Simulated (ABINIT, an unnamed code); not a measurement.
# How the form of the self-energy moves the gap of H (Cmce), part 2 of 2

Wanted: the gap of H (Cmce) under several approximations, with cost.

ABINIT 10.8.3.22 (patched build); PBEsol and many-body steps on it, plane waves. Known limits of the many-body steps: not at the basis limit; coarse k mesh.

So far. Step 5 (G0W0, Hybertsen-Louie plasmon pole): Against G0W0 in ABINIT (4×4×2 mesh, 38 bands, screening to 114.3 eV, Godby-Needs plasmon pole), the gap moves by +0.244 eV. Step 6 (G0W0, von der Linden-Horsch plasmon pole): Against G0W0 in ABINIT (4×4×2 mesh, 38 bands, screening to 114.3 eV, Godby-Needs plasmon pole), the gap moves by +0.357 eV.

### 7. One-shot COHSEX

This step: one-shot COHSEX on PBEsol, plane waves, norm-conserving pseudopotentials.

Contents of run.abi:

```
acell 3*1.0 Angstrom
rprim 
  2.623481379900 -2.566904816800 0.000000000000
  2.623481379900 2.566904816800 0.000000000000
  0.000000000000 0.000000000000 4.141818000000
ntypat 1
znucl 1
natom 4
typat 1 1 1 1
xred 
  0.953295630000 0.046704370000 0.068508890000
  0.453295630000 0.546704370000 0.431491110000
  0.546704370000 0.453295630000 0.568508890000
  0.046704370000 0.953295630000 0.931491110000
pp_dirpath "pseudos"
pseudos "H.upf"
ecut 32
ngkpt 4 4 2
nshiftk 1
shiftk 0 0 0
kptopt 1
chksymbreak 0
istwfk *1
occopt 1
irdwfk 1
optdriver 4
nband 38
gwcalctyp 7
ecutsigx 32
symsigma 1
nkptgw 2
kptgw 
  0.0000000000 0.0000000000 0.0000000000
  0.5000000000 0.0000000000 0.5000000000
bdgw 
  1 4
  1 4
ecuteps 4.2
irdscr 1
indata_prefix "in"
outdata_prefix "out"
tmpdata_prefix "tmp"
```

Started as:

```
abinit run.abi > log
```

Numbers of over 12 decimals in the logs are rounded to 6 here.

What it wrote:

```text
.Version 10.8.3.22 of ABINIT. v10.8.2 released Aug 2026.

 Symmetries : space group Cm c a (# 64); Bravais oC (1-face-center ortho.)
[... echo of the input left out ...]
== DATASET  1 ==================================================================
-   mpi_nproc: 1, omp_nthreads: -1 (-1 if OMP is not activated)

--- !DatasetInfo
iteration_state: {dtset: 1, }
dimensions: {natom: 4, nkpt: 14, mband: 38, nsppol: 1, nspinor: 1, nspden: 1, mpw: 3296, }
cutoff_energies: {ecut:  32.0, pawecutdg:  -1.0, }
[...]
Band     E0 <VxcDFT>   SigX SigC(E0)      Z dSigC/dE  Sig(E)    E-E0       E
[...]
3   0.802  -5.191  -1.695  -1.934   1.000   0.000  -3.629   1.562   2.364
        4   0.802  -5.191  -1.695  -1.934   1.000   0.000  -3.629   1.562   2.364

== END DATASET(S) ==============================================================
================================================================================

 -outvars: echo values of variables after computation  --------
           etotal      0.0000000000E+00
            nband          38
             nkpt          14
          spgroup          64
 [... the other variables as echoed above ...]

 Calculation completed.
```

This step gave:

```
quasiparticle gap on the points computed              : 16.78 eV
starting gap on the mesh                              : 9.148 eV
k of the valence top                                  : 0, 0, 0
k of the conduction bottom                            : 0.5, 0, 0.5
least direct quasiparticle gap on the computed points : 17.51 eV
```

Against G0W0 in ABINIT (4×4×2 mesh, 38 bands, screening to 114.3 eV, Godby-Needs plasmon pole), the gap moves by +1.874 eV.

### 8. One-shot Hartree-Fock

This step: one-shot Hartree-Fock on PBEsol, plane waves, norm-conserving pseudopotentials.

Edit run.abi of step 7 so:

```diff
@@ -26,4 +26,4 @@
 optdriver 4
-nband 38
-gwcalctyp 7
+nband 6
+gwcalctyp 5
 ecutsigx 32
@@ -37,4 +37,3 @@
   1 4
-ecuteps 4.2
-irdscr 1
+ixc_sigma 40
 indata_prefix "in"
```

Started as:

```
abinit run.abi > log
```

What it wrote:

```text
.Version 10.8.3.22 of ABINIT. v10.8.2 released Aug 2026.

 Symmetries : space group Cm c a (# 64); Bravais oC (1-face-center ortho.)
[... echo of the input left out ...]
== DATASET  1 ==================================================================
-   mpi_nproc: 1, omp_nthreads: -1 (-1 if OMP is not activated)

--- !DatasetInfo
iteration_state: {dtset: 1, }
dimensions: {natom: 4, nkpt: 14, mband: 6, nsppol: 1, nspinor: 1, nspden: 1, mpw: 3296, }
cutoff_energies: {ecut:  32.0, pawecutdg:  -1.0, }
[...]
Band     E0 <VxcDFT>   SigX SigC(E0)      Z dSigC/dE  Sig(E)    E-E0       E
[...]
3   0.802  -5.191  -1.695   0.000   1.000   0.000  -1.695   3.496   4.298
        4   0.802  -5.191  -1.695   0.000   1.000   0.000  -1.695   3.496   4.298

== END DATASET(S) ==============================================================
================================================================================

 -outvars: echo values of variables after computation  --------
           etotal      0.0000000000E+00
            nband           6
             nkpt          14
          spgroup          64
 [... the other variables as echoed above ...]

 Calculation completed.
```

This step gave:

```
quasiparticle gap on the points computed              : 18.20 eV
starting gap on the mesh                              : 9.148 eV
k of the valence top                                  : 0, 0, 0
k of the conduction bottom                            : 0.5, 0, 0.5
least direct quasiparticle gap on the computed points : 19.02 eV
```

Against G0W0 in ABINIT (4×4×2 mesh, 38 bands, screening to 114.3 eV, Godby-Needs plasmon pole), the gap moves by +3.302 eV.

### 9. Screening, 4×4×2 mesh, 38 bands, screening to 114.3 eV

This step: RPA screening on PBEsol, plane waves, norm-conserving pseudopotentials.

Edit run.abi of step 8 so:

```diff
@@ -25,15 +25,14 @@
 irdwfk 1
-optdriver 4
-nband 6
-gwcalctyp 5
-ecutsigx 32
-symsigma 1
-nkptgw 2
-kptgw 
-  0.0000000000 0.0000000000 0.0000000000
-  0.5000000000 0.0000000000 0.5000000000
-bdgw 
-  1 4
-  1 4
-ixc_sigma 40
+optdriver 3
+nband 38
+ecuteps 4.2
+inclvkb 2
+awtr 1
+symchi 1
+gwcalctyp 2
+nfreqre 16
+freqremax 40 eV
+nfreqim 8
+spmeth 1
+nomegasf 120
 indata_prefix "in"
```

Started as:

```
abinit run.abi > log
```

What it wrote:

```text
.Version 10.8.3.22 of ABINIT. v10.8.2 released Aug 2026.

 Symmetries : space group Cm c a (# 64); Bravais oC (1-face-center ortho.)
[... echo of the input left out ...]
== DATASET  1 ==================================================================
-   mpi_nproc: 1, omp_nthreads: -1 (-1 if OMP is not activated)

--- !DatasetInfo
iteration_state: {dtset: 1, }
dimensions: {natom: 4, nkpt: 14, mband: 38, nsppol: 1, nspinor: 1, nspden: 1, mpw: 3296, }
cutoff_energies: {ecut:  32.0, pawecutdg:  -1.0, }
electrons: {nelect:   4.00000000E+00, charge:   0.00000000E+00, occopt:   1.00000000E+00, tsmear:   1.00000000E-02, }

 SCREENING: Calculation of the susceptibility and dielectric matrices

 Based on a program developped by R.W. Godby, V. Olevano, G. Onida, and L. Reining.
 Incorporated in ABINIT by V. Olevano, G.-M. Rignanese, and M. Torrent.
.Using double precision arithmetic ; gwpc =  8

[... cell and pseudopotentials left out ...]
--------------------------------------------------------------------------------

 ==== K-mesh for the wavefunctions ====
 Number of points in the irreducible wedge :    14
[... list of points left out ...]
 Together with  8 symmetry operations and time-reversal symmetry
 yields    32 points in the full Brillouin Zone.

 ==== Q-mesh for the screening function ====
 Number of points in the irreducible wedge :    14
[... list of points left out ...]
 Together with  8 symmetry operations and time-reversal symmetry
 yields    32 points in the full Brillouin Zone.

 setmesh: FFT mesh size selected  =    30x   30x   30
          total number of points  =        27000

 vcoul_init : cutoff-mode = AUXILIARY_FUNCTION
 q-points for optical limit:   1
     1)      0.000010    0.000020    0.000030

- screening: taking advantage of time-reversal symmetry
- Maximum band index for partially occupied states nbvw = 2
- Remaining bands to be divided among processors   nbcw = 36
- Number of bands treated by each node ~36

 Number of electrons calculated from density =    4.0000; Expected =    4.0000
 average of density, n =  0.010626
 r_s =    2.8218
 omega_plasma =    9.9434 [eV]

 calculating chi0 at frequencies [eV] :
  1    0.000000E+00    0.000000E+00
  2    2.666667E+00    0.000000E+00
  3    5.333333E+00    0.000000E+00
[...]
23    0.000000E+00    2.532399E+01
 24    0.000000E+00    3.565646E+01

--------------------------------------------------------------------------------
  q-point number  1        q = ( 0.000000, 0.000000, 0.000000) [r.l.u.]
--------------------------------------------------------------------------------
[... chi0 elements left out ...]
  [... further frequencies ...]

 No. of calculated frequencies >  15, stop printing
 For q-point:  0.000010 0.000020 0.000030
  dielectric constant =   1.3816
  dielectric constant without local fields =   1.5014

  Average fulfillment of the sum rule on Im[epsilon] for q-point    1 :     74.68  [%]
[... wings left out ...]
  q-point number  2        q = ( 0.250000, 0.000000, 0.000000) [r.l.u.]
--------------------------------------------------------------------------------
[... chi0 elements left out ...]
  [... further frequencies ...]

 No. of calculated frequencies >  15, stop printing
  Average fulfillment of the sum rule on Im[epsilon] for q-point    2 :     88.05  [%]

 [... 12 further q-points ...]
```

This step gave:

| Property | Result |
| --- | --- |
| ε∞ with local fields, on this mesh, along the program's q direction | 1.382 |
| the same without local fields | 1.501 |
| plasma frequency | 9.943 eV |
| plane waves in the screening matrix | 155 |

### 10. G0W0, contour deformation

This step: G0W0 on PBEsol, plane waves, norm-conserving pseudopotentials.

Edit run.abi of step 9 so:

```diff
@@ -25,14 +25,16 @@
 irdwfk 1
-optdriver 3
+optdriver 4
 nband 38
+gwcalctyp 2
+ecutsigx 32
+symsigma 1
+nkptgw 2
+kptgw 
+  0.0000000000 0.0000000000 0.0000000000
+  0.5000000000 0.0000000000 0.5000000000
+bdgw 
+  1 4
+  1 4
 ecuteps 4.2
-inclvkb 2
-awtr 1
-symchi 1
-gwcalctyp 2
-nfreqre 16
-freqremax 40 eV
-nfreqim 8
-spmeth 1
-nomegasf 120
+irdscr 1
 indata_prefix "in"
```

Started as:

```
abinit run.abi > log
```

What it wrote:

```text
.Version 10.8.3.22 of ABINIT. v10.8.2 released Aug 2026.

 Symmetries : space group Cm c a (# 64); Bravais oC (1-face-center ortho.)
[... echo of the input left out ...]
== DATASET  1 ==================================================================
-   mpi_nproc: 1, omp_nthreads: -1 (-1 if OMP is not activated)

--- !DatasetInfo
iteration_state: {dtset: 1, }
dimensions: {natom: 4, nkpt: 14, mband: 38, nsppol: 1, nspinor: 1, nspden: 1, mpw: 3296, }
cutoff_energies: {ecut:  32.0, pawecutdg:  -1.0, }
[...]
Band     E0 <VxcDFT>   SigX SigC(E0)      Z dSigC/dE  Sig(E)    E-E0       E
[...]
4   0.802  -5.191  -1.695  -1.363   0.921  -0.086  -3.226   1.965   2.768
        4   0.000   0.000   0.000  -0.000   0.000   0.000  -0.000  -0.000  -0.000

== END DATASET(S) ==============================================================
================================================================================

 -outvars: echo values of variables after computation  --------
           etotal      0.0000000000E+00
            nband          38
             nkpt          14
          spgroup          64
 [... the other variables as echoed above ...]

 Calculation completed.
```

Numbers from this step:

| Property | Result |
| --- | --- |
| G0W0 gap on the points computed | 14.88 eV |
| starting gap on the mesh | 9.148 eV |
| k of the valence top | 0, 0, 0 |
| k of the conduction bottom | 0.5, 0, 0.5 |
| least direct G0W0 gap on the computed points | 15.65 eV |

Against G0W0 in ABINIT (4×4×2 mesh, 38 bands, screening to 114.3 eV, Godby-Needs plasmon pole), the gap moves by −0.018 eV.

### 11. The runs together

| run | mesh | bands | screening cutoff (eV) | DFT gap (eV) | gap on the mesh (eV) | direct (eV) | ε∞ used |
| --- | --- | --- | --- | --- | --- | --- | --- |
| G0W0, Godby-Needs plasmon pole | 4×4×2 | 38 | 114.3 | 9.148 | 14.902 | 15.659 | 1.38 |
| G0W0, Hybertsen-Louie plasmon pole | 4×4×2 | 38 | 114.3 | 9.148 | 15.146 | 15.916 | 1.38 |
| G0W0, von der Linden-Horsch plasmon pole | 4×4×2 | 38 | 114.3 | 9.148 | 15.259 | 16.057 | 1.38 |
| one-shot COHSEX | 4×4×2 | 38 | 114.3 | 9.148 | 16.776 | 17.506 | 1.38 |
| one-shot Hartree-Fock | 4×4×2 | - | - | 9.148 | 18.204 | 19.024 | - |
| G0W0, contour deformation | 4×4×2 | 38 | 114.3 | 9.148 | 14.884 | 15.650 | 1.38 |

### 12. Results

```json
{
  "G0W0, Godby-Needs plasmon pole": "14.902 eV",
  "G0W0, Hybertsen-Louie plasmon pole": "15.146 eV",
  "G0W0, von der Linden-Horsch plasmon pole": "15.259 eV",
  "one-shot COHSEX": "16.776 eV",
  "one-shot Hartree-Fock": "18.204 eV",
  "G0W0, contour deformation": "14.884 eV",
  "known limits": "not at the basis limit; coarse k mesh"
}
```

**Reading.** G0W0, Hybertsen-Louie plasmon pole: +0.244 eV against G0W0, Godby-Needs plasmon pole. G0W0, von der Linden-Horsch plasmon pole: +0.357 eV against G0W0, Godby-Needs plasmon pole. One-shot COHSEX: +1.874 eV against G0W0, Godby-Needs plasmon pole. One-shot Hartree-Fock: +3.302 eV against G0W0, Godby-Needs plasmon pole. G0W0, contour deformation: −0.018 eV against G0W0, Godby-Needs plasmon pole. Bare exchange alone opens the gap to 18.20 eV; against G0W0, correlation takes back 3.30 eV. Static COHSEX lies above G0W0: it lacks the factor Z and overstates the Coulomb hole of the filled states. Bands and cutoff are finite, so the gap is not at the basis limit. The miss can reach some tenths of an eV and take either sign; the mesh is an error of its own. In the G0W0 runs levels were corrected at 2 k points alone, so a gap called «on the mesh» is the least over those, and an edge elsewhere would be missed. The 4×4×2 mesh is coarse for this cell, which bears on the long-range parts of exchange and screening.

[Paths, hosts, dates, memory and timing lines, banners, echoed tables and standing remarks are left out of the program output.]

[Logs are printed without paths, hosts, clocks, repeated set-up lines and the standing remarks that a program may print on its own settings, such as how far it seeks lower states.]

[Runs of the session that timed out or met a known fault of the program may be left out.]

[Hosts, paths, dates, database ids (printed as entryN), source tags and the programs' standing remarks are cut or masked in the printed files.]

[G0W0 gaps are taken among the corrected bands and points alone; a level outside them can change the order at an edge.]

[Where the unnamed code stands beside ABINIT at settings called matched, ABINIT's density can come from a denser mesh and the files from another edition; pairs whose starting gaps differed by over 0.03 eV were left out, so agreement reads better than it is.]
